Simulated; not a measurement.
**Al2O3: band edges, effective masses and transport**

How do electrons and holes move in Al2O3? Find the band edges, their curvature and the transport coefficients against doping.

Main program and level: unnamed code; DFT PBEsol, scalar-relativistic, plane waves, PAW; PAW set soft_1.

### 1. The structure

It takes space group P-6m2 (No. 187, hexagonal). Conventional cell: a = 2.884 Å, b = 2.884 Å, c = 9.337 Å, α = 90.00°, β = 90.00°, γ = 120.00°. Al has 6 O at 1.80 to 2.18 Å nearest. Nearest to O lie 3 Al at 1.80 Å. Nearest to O lie 6 Al at 2.18 Å. Farther neighbours and most contacts between anions are not listed.

### 2. A first look on a coarse mesh

A coarse mesh with broad smearing shows cheaply whether there is a gap and how far the cell is from rest. The later settings follow from it.

input.yaml reads:

```yaml
crystal:
  lattice:
    - [2.8843249483, 0.0, 0.0]
    - [-1.4421624742, 2.497898678, 0.0]
    - [0.0, 0.0, 9.33675446]
  atoms:
    - { symbol: Al, position: [0.0, 0.0, 0.14999233] }
    - { symbol: Al, position: [0.0, 0.0, 0.85000767] }
    - { symbol: O, position: [0.33333333, 0.66666667, 0.22231692] }
    - { symbol: O, position: [0.66666667, 0.33333333, 0.0] }
    - { symbol: O, position: [0.33333333, 0.66666667, 0.77768308] }
kpoints:
  mp_grid: { grid: [9, 9, 2] }
hamiltonian:
  xc: pbesol
  pseudopotentials: { kind: paw, paw: { folder: soft_1 }, xc_functional: pbe }
scf:
  occupations: { method: gaussian, width: 0.1 }
output:
  forces: true
  stress: true
  eigenvalues: true
basis:
  ecutwfc: 600.0
```

Command:

```sh
$ dft run input.yaml --threads 4 --pin off --max-ram 16384MiB --backend cpu --events-out ev --progress --plain --runs-dir out
```

Numbers of over 12 decimals in the logs are rounded to 6 here.

Output:

```text
Engine: dft, aarch64-unknown-linux-gnu
Pseudopotentials: kind: paw
Pseudopotential: Al, paw, valence charge 3, recommended cutoff 420 eV (normal), soft_1/Al.paw
Pseudopotential: O, paw, valence charge 6, recommended cutoff 420 eV (normal), soft_1/O.paw
Functional definition: PBEsol
  exchange = pbesol_x
  correlation = pbesol_c
Crystal: 5 atoms, lattice volume = 67.269 Å³
Basis set: ecut = 600 eV, 2233 PW (Γ), exchange–correlation on 48×48×150 points (8 copies of the dense FFT grid, shifted against one another)
Bands: 17, of which v1, the nominal top of the filled ones, is band 12 counted from 1 (11 counted from 0)
Symmetry: 12 space group operations
Space group: P-6m2 (ITA 187), of the structure as read, at distance tolerance 4.1e-5 Å
k-points: 24 of 162 (time reversal used)
Non-local potential: Al, projectors of the file, l = 0: 2, l = 1: 2, l = 2: 1
Non-local potential: O, projectors of the file, l = 0: 2, l = 1: 2, l = 2: 1
PAW form: soft (Blöchl's): semilocal exchange-correlation on the pseudo side does not see the compensation charge
PAW frozen core: Al, regenerated for the run's functional, and the local potential with it (the file was generated under x = pbe(κ = 0.804, μ = 0.219515), c = pbe(β = 0.066725))
PAW frozen core: O, regenerated for the run's functional, and the local potential with it (the file was generated under x = pbe(κ = 0.804, μ = 0.219515), c = pbe(β = 0.066725))
PAW one-centre angular grid: Al, 110 points (default); XC on 64 Gauss nodes
PAW one-centre angular grid: O, 110 points (default); XC on 64 Gauss nodes
Initial density: superposition of atomic densities (chi_scale 0.1, normalization cell, long waves kept (reshape's long-wave potential 0.19 eV rms))
Initial wavefunctions: pseudopotential atomic-orbital guess
Functional: x = pbesol(κ = 0.804, μ = 0.123457), c = pbesol(β = 0.046)
SCF iter   1: F=—  HF=-2740.170111 eV  |F-HF|=—  |Δ(HF+E_count)|=         —  Δρ=9.65e-2  dr2=6.43e0  ethr=3.10e-3  ⟨swp⟩=7.2  Hψ=2805  notcnv=0
preconditioner: auto → none  [insulator: Δε(μ)=5.882 eV  Ē_g=17.010 eV  σ=0.100 eV  W_gap=1.00  n_scr=6 (ndim 8)  ℏωp=22.2 eV  f_vac=0.241  D(μ)=0.00/eV (n_scr^D=0)  ε∞_Penn≈2.7]
SCF iter   2: F=—  HF=-2738.578839 eV  |F-HF|=—  |Δ(HF+E_count)|=    1.59e0  Δρ=5.81e-2  dr2=1.10e0  ethr=3.10e-3  ⟨swp⟩=3.5  Hψ=1288  notcnv=0  defer=24
SCF iter   3: F=—  HF=-2738.296298 eV  |F-HF|=—  |Δ(HF+E_count)|=   2.83e-1  Δρ=1.66e-2  dr2=1.24e-1  ethr=3.10e-3  ⟨swp⟩=2.5  Hψ=920  notcnv=0
automatic band count: iteration 3 solves 16 bands in place of 17: the levels show a gap, and the empty bands left out lie too high to hold charge; the band table lists the bands solved (type scf.n_extra_bands for more)
SCF iter   4: F=—  HF=-2738.296183 eV  |F-HF|=—  |Δ(HF+E_count)|=   1.15e-4  Δρ=1.14e-2  dr2=8.78e-2  ethr=5.16e-4  ⟨swp⟩=3.4  Hψ=823  notcnv=0
SCF iter   5: F=—  HF=-2738.276519 eV  |F-HF|=—  |Δ(HF+E_count)|=   1.97e-2  Δρ=1.24e-3  dr2=4.49e-4  ethr=3.66e-4  ⟨swp⟩=2.5  Hψ=783  notcnv=0
SCF iter   6: F=—  HF=-2738.276896 eV  |F-HF|=—  |Δ(HF+E_count)|=   3.78e-4  Δρ=5.04e-4  dr2=7.60e-5  ethr=1.87e-6  ⟨swp⟩=2.8  Hψ=736  notcnv=0
SCF iter   7: F=—  HF=-2738.276910 eV  |F-HF|=—  |Δ(HF+E_count)|=   1.37e-5  Δρ=2.86e-4  dr2=2.79e-5  ethr=3.17e-7  ⟨swp⟩=2.2  Hψ=667  notcnv=0
SCF iter   8: F=—  HF=-2738.276903 eV  |F-HF|=—  |Δ(HF+E_count)|=   7.42e-6  Δρ=1.18e-4  dr2=4.72e-6  ethr=1.16e-7  ⟨swp⟩=2.3  Hψ=611  notcnv=0
SCF iter   9: F=—  HF=-2738.276901 eV  |F-HF|=—  |Δ(HF+E_count)|=   1.37e-6  Δρ=3.14e-5  dr2=3.36e-7  ethr=1.97e-8  ⟨swp⟩=2.5  Hψ=649  notcnv=0
SCF iter  10: F=-2738.276901 eV  HF=-2738.276901 eV  |F-HF|=7.33e-9  |Δ(HF+E_count)|=   1.16e-7  Δρ=5.05e-6  dr2=9.05e-9  ethr=4.17e-10  ⟨swp⟩=6.7  Hψ=2114  notcnv=0
SCF 1 converged in 10 iterations: F = -2738.276901 eV  dr2 = 9.05e-9
  greatest PAW one-centre occupation: 0.859 electrons in one spin orbital (limit 2), on the O atom at site 4 (counted from 0), in its partial waves of l = 0
SCF converged after 10 iterations
Free energy (F): -2738.276901 eV
Harris-Foulkes:  -2738.276901 eV  (|F-HF|=7.33e-9)
Internal energy: -2738.276901 eV  (E = F + TS)
E sigma→0 (E₀):  -2738.276901 eV
Fermi energy:    4.179522 eV
--- Per-component energies (eV) ---
  E_band       = -103.698778
  E_kinetic    = 562.377180
  E_local      = -2582.461466  (includes V_loc(G=0)·N_el)
  E_nonlocal   = 176.841078
  E_hartree    = 1106.738544
  E_xc         = -290.681776
  E_vxc        = -335.850847  (∫ρ·V_xc dr)
  E_paw        = -1385.391120  (= ΣΔE_a)
  E_vpaw       = -138.080837  (= ΣTr[D̂ρ^β])
  E_aug_tail   = 0.000593  (compensation charges beyond the density's cutoff)
  E_ewald      = -325.844076
  E_core_change = 0.144142  (= ΣΔE_core)
  E_smearing   = -0.000000  (= −TS)
  E_closure    = -0.000000  (closes the sum)
  Σ components = -2738.276901   (vs F -2738.276901, Δ=0.00e0)
--- Forces (eV/Å), atoms counted from 1 ---
  atom   1  Al     0.00000000    -0.00000000    -0.12223943
  atom   2  Al     0.00000000    -0.00000000     0.12223943
  atom   3  O      0.00000000     0.00000000    -0.12310705
  atom   4  O     -0.00000000    -0.00000000     0.00000000
  atom   5  O      0.00000000     0.00000000     0.12310705
  max |Σ_I F_I| component: 2.59e-16 eV/Å
--- Stress (GPa, compression-positive) ---
       -3.340223      -0.000000       0.000000
        0.000000      -3.340223       0.000000
        0.000000       0.000000      -2.047767
  P = ⅓ Tr σ = -2.9094 GPa (-29.094 kbar)
--- Band table (eV; the first three rows and the last of 24) ---
  k-point 0: bands = [... 8 lower, 0.5359, 1.2867, 1.2867, 1.5565, 6.5511, 9.2091, 9.5231, 10.9748]
  k-point 1: bands = [... 8 lower, 0.5358, 1.2868, 1.2868, 1.5108, 6.6772, 8.8061, 9.6539, 11.3012]
  k-point 2: bands = [... 8 lower, 0.4432, 0.9056, 1.2426, 1.7431, 7.2459, 9.5781, 9.9478, 11.3518]
  k-point 23: bands = [... 8 lower, -1.0337, 0.4952, 0.6689, 1.7666, 11.2567, 11.3726, 12.3729, 14.1668]
```

Run time: 2 s. Hardware: 4 threads of Arm Neoverse V1, shared host; peak memory 0.33 GiB; 5.8 s of CPU time.

The column dr2 measures how far the density is from self-consistency, as an energy; F and HF (Harris–Foulkes) agree once it is small.

A gap read on the k-mesh alone can miss the band edges.

Numbers from this step:

```yaml
free_energy: -2738.2769 eV
pressure: -2.909 GPa
energy_per_atom: -547.6554 eV
volume_per_atom: 13.45 Å³/atom
vbm_k: 0.1111, 0.1111, 0
cbm_k: 0, 0, 0
gap_on_the_ground_state_mesh: 4.747 eV
direct_gap_on_the_ground_state_mesh: 4.995 eV
```

Force by atom:

```csv
atom,x (eV/Å),y (eV/Å),z (eV/Å),size
Al1,0.000,0.000,-0.122,0.122
Al2,0.000,0.000,0.122,0.122
O3,0.000,0.000,-0.123,0.123
O4,0.000,0.000,0.000,0.000
O5,0.000,0.000,0.123,0.123
```

The cell starts stretched (-2.9 GPa), and the mesh shows a gap of 4.75 eV.

(Continued in part 2 of 4.)

[Launcher and loader lines and one remark on files are left out of these logs.]

[Logs are printed without paths, hosts, clocks, repeated set-up lines and the standing remarks that a program may print on its own settings, such as how far it seeks lower states.]

[Hosts, paths, dates, database ids (printed as entryN), source tags and the programs' standing remarks are cut or masked in the printed files.]
